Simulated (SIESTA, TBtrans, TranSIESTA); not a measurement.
# Transport through point contact of two Ir(111) tips, apexes (Ir and Ir) 2.74 Å apart as built, 3 x 3 cell (relaxed at zero bias, lead layers held), part 4 of 4

The experiment to be met: low-temperature conductance histograms of Rh, Pd, Ir and Pt show a single peak, centred between 1.5 and 2.5 G0, taken as a one-atom contact (Quantum properties of atomic-sized conductors (review, 2002), arXiv cond-mat/0208239). A study of how the conductance of point contact of two Ir(111) tips, apexes (Ir and Ir) 2.74 Å apart as built, 3 x 3 cell (relaxed at zero bias, lead layers held) changes with the level of theory. The current runs along the third cell vector; the first and last atoms are layers of the leads.

SIESTA 5.4.2, TBtrans 5.4.2 and TranSIESTA 5.4.2; PBE, numerical atomic orbitals (SZP), PseudoDojo norm-conserving files converted to PSML; other levels are named step by step (the session's first sound run).

So far, conductance (G₀): step 5 (T(E) at 0 V, case PBE, SZP, periodic) 0.871; step 7 (case basis SZ) 0.112; step 9 (case basis DZP) 0.836; step 11 (LDA PseudoDojo norm-conserving, case functional LDA) 0.853; step 12 (case transverse k mesh 1×1) 1.05.

### Step 14. T(E) at 0 V

This step: PBE, numerical atomic orbitals (SZP), PseudoDojo norm-conserving files converted to PSML; open system by non-equilibrium Green functions (TBtrans 5.4.2).

The input, TBT.fdf:

```
TS.Voltage 0 eV
%block TBT.k
  4 0 0 0.0
  0 4 0 0.0
  0 0 1 0.0
%endblock TBT.k
%block TBT.Contour.line
  from -1.02 eV to 1.02 eV
  delta 0.04 eV
  method mid-rule
%endblock TBT.Contour.line
TBT.T.Bulk true
TBT.DOS.Gf true
TBT.T.Eig 5
TBT.Elecs.Eta 0.0001 eV
%include DEV.fdf
```

Launch:

```sh
$ OMP_NUM_THREADS=1 mpirun -n 8 tbtrans TBT.fdf > open.tbt0.out
```

Log:

```text
[set-up: chosen lines alone; mixer, timer, moment and ruler lines and repeats of a warning are left out throughout]
                           *  WELCOME TO TBtrans  *
reinit: Reading from file TBT.fdf
reinit: System Label: DEV
tbt: Number of transport k-points = 10
tbt: Electronic temperature (reference)             =  300.0000 K
tbt: No applied bias
tbt:           >> Electrodes <<
tbt: >> Left
tbt:   Chemical shift                               =    0.000000 eV
tbt:   Electronic temperature                       =  300.000000 K
tbt:   Electrode self-energy imaginary Eta          =  0.1000E-03 eV
tbt: >> Right
tbt:   Chemical shift                               =    0.000000 eV
tbt:   Electronic temperature                       =  300.000000 K
tbt:   Electrode self-energy imaginary Eta          =  0.1000E-03 eV
ts:              >> TBtrans contour <<
 Left principal cell is perfect!
 Right principal cell is perfect!
Region (17): [A]-device
  [ 28 -- 44 ]
  [ 1 -- 27 ]
  [ 28 -- 32 ]
  [ 45 -- 71 ]
  [ 32 -- 44 ]
Region (2): [TRI] device region
tbt: [memory] sum of electrode and sparse: 36.599 MB
tbt: Estimated file size of DEV.TBT.nc: 1.822 MB
[...]
Currents (ensure entire Fermi function window):
Left -> Right, V [V] / I [A]:  0.00000     V /  0.00000     A
Left -> Right, V [V] / P [W]:  0.00000     V /  0.00000     W
```

Run time: 8.5 min. Hardware: 8 MPI ranks of Arm Neoverse N1, shared host; peak memory 0.87 GiB.

The run finished with changed settings (negf = true); it serves as a test.

The cycle met its tolerances with 11 electrons missing, so this case is not a sound solution and its transmission is not used. The charge balance is the check that shows it.

The two runs compared:

| quantity | this run | sound run | difference |
| --- | --- | --- | --- |
| transmission at the Fermi level | 0.51093 | 0.86148 | -0.351 |
| conductance (G₀) | 0.47616 | 0.87139 | -0.395 |

The two runs differ clearly in the conductance: 0.476 G₀ against 0.871 G₀.

### Step 15. The ladder of levels

This step: transmission of one junction over levels of basis, functional and code, with cost (SIESTA post-processed).

The levels are set side by side. They share one geometry, unless a row names other leads, so they differ by the settings that each row names.

Times from shared hosts; unsound rungs are left out. Ladder, by row:

| level | program | T at E_F, sum over listed spins | conductance (G0) | r.m.s. of T(E) from the first row | core-minutes, all zero-bias steps |
| --- | --- | --- | --- | --- | --- |
| PBE, SZP, periodic | TBtrans | 0.8615 | 0.8714 | 0 | 204 |
| basis SZ | TBtrans | 0.1289 | 0.1117 | 1.095 | 91.91 |
| basis DZP | TBtrans | 0.84 | 0.8358 | 0.1755 | 527.2 |
| functional LDA | TBtrans | 0.8395 | 0.853 | 0.09345 | 197 |
| transverse k mesh 1×1 | TBtrans | 1.014 | 1.054 | 0.2984 | 146.2 |

1e-10 stands for smaller values and for energies where a level's lead has no channel. Transmission against energy, zero at the Fermi level:

| energy (eV) | PBE, SZP, periodic | basis SZ | basis DZP | functional LDA | transverse k mesh 1×1 |
| --- | --- | --- | --- | --- | --- |
| -1.000 | 0.378 | 0.453 | 0.367 | 0.402 | 0.0293 |
| -0.920 | 0.355 | 0.393 | 0.303 | 0.340 | 0.0655 |
| -0.800 | 0.494 | 0.218 | 0.484 | 0.498 | 0.0648 |
| -0.680 | 0.518 | 0.180 | 0.531 | 0.524 | 0.00977 |
| -0.600 | 0.519 | 0.116 | 0.488 | 0.546 | 0.766 |
| -0.520 | 0.754 | 0.104 | 0.711 | 0.802 | 1.11 |
| -0.400 | 0.858 | 0.0789 | 0.826 | 0.922 | 1.17 |
| -0.280 | 0.885 | 0.0686 | 0.852 | 0.886 | 1.01 |
| -0.200 | 0.919 | 0.0678 | 0.790 | 0.903 | 0.963 |
| -0.120 | 0.928 | 0.0793 | 0.839 | 0.911 | 0.976 |
| 0.000 | 0.861 | 0.129 | 0.840 | 0.840 | 1.01 |
| 0.120 | 0.871 | 0.183 | 0.812 | 0.875 | 1.40 |
| 0.200 | 1.16 | 0.343 | 1.07 | 1.17 | 1.31 |
| 0.280 | 1.19 | 0.537 | 1.13 | 1.20 | 1.42 |
| 0.400 | 1.42 | 0.769 | 1.57 | 1.47 | 1.32 |
| 0.520 | 2.09 | 0.360 | 2.26 | 2.23 | 2.15 |
| 0.600 | 2.43 | 0.198 | 2.30 | 2.42 | 2.88 |
| 0.640 | 2.47 | 0.178 | 2.30 | 2.42 | 2.59 |
| 0.680 | 2.39 | 0.110 | 2.00 | 2.32 | 1.90 |
| 0.800 | 1.94 | 0.0640 | 1.37 | 1.62 | 1.75 |
| 0.920 | 1.27 | 0.0528 | 1.12 | 1.15 | 1.40 |
| 1.000 | 1.18 | 0.0491 | 1.11 | 1.10 | 1.31 |

### Step 16. What came out

| Item | Value |
| --- | --- |
| conductance, PBE, SZP, periodic | 0.871 G₀ |
| conductance, basis SZ | 0.112 G₀ |
| conductance, basis DZP | 0.836 G₀ |
| conductance, functional LDA | 0.853 G₀ |
| conductance, transverse k mesh 1×1 | 1.05 G₀ |
| largest force component left on a free atom in the relaxation shown, at its settings | 0.0344 eV/Å |

**Reading.** With T(E) at one k-point, a test of sampling and no level, the conductance is 1.05 G0. The conductance is 0.836 G0 by basis DZP and spans 0.112 (basis SZ) to 0.871 G0 (PBE, SZP, periodic) over the 4 levels of the ladder counted here; side tests aren't counted. So the choice decides the result. Against the experiment, the case PBE, SZP, periodic gives 0.871 G0, which is lower; 0 of the 5 cases fall between 1.5 and 2.5 G0. A histogram averages over many geometries, of which this is one. Among rungs that give a conductance the cost spans 92 to 527 core-minutes on shared hosts, where costs within about 30 % count as alike and the number of cycles enters too; among the ladder's rungs the cheapest within 10 % of the conductance by PBE, SZP, periodic is functional LDA or PBE, SZP, periodic, a match at the Fermi level that need not hold over the whole curve. The lower face lies in the electrode layer itself, so the junction's own Hamiltonian is kept there and the leads enter by their self-energies alone. In the case basis SZ T(E) doesn't run one way near the Fermi level; it lies from 0.089 to 0.13 within 0.08 eV. T(E) is not on one transverse mesh throughout (4×4 and 1×1), so differences between cases hold the meshes' errors too. After the relaxation the apexes stand 3.43 Å apart. Spin-orbit coupling is left out. Of the session's 20 records, 6 are not shown: repeated electrode runs and relaxations, cycles of the same form as earlier ones, some side tests of settings, or summaries that rest on unsound runs.

[Logs are printed without paths, hosts, clocks, repeated set-up lines and the standing remarks that a program may print on its own settings, such as how far it seeks lower states.]

[Hosts, paths, dates, database ids (printed as entryN), source tags and the programs' standing remarks are cut or masked in the printed files.]

[The hand estimate by Mott's formula is printed only where it lies within 25 % of the full integral.]
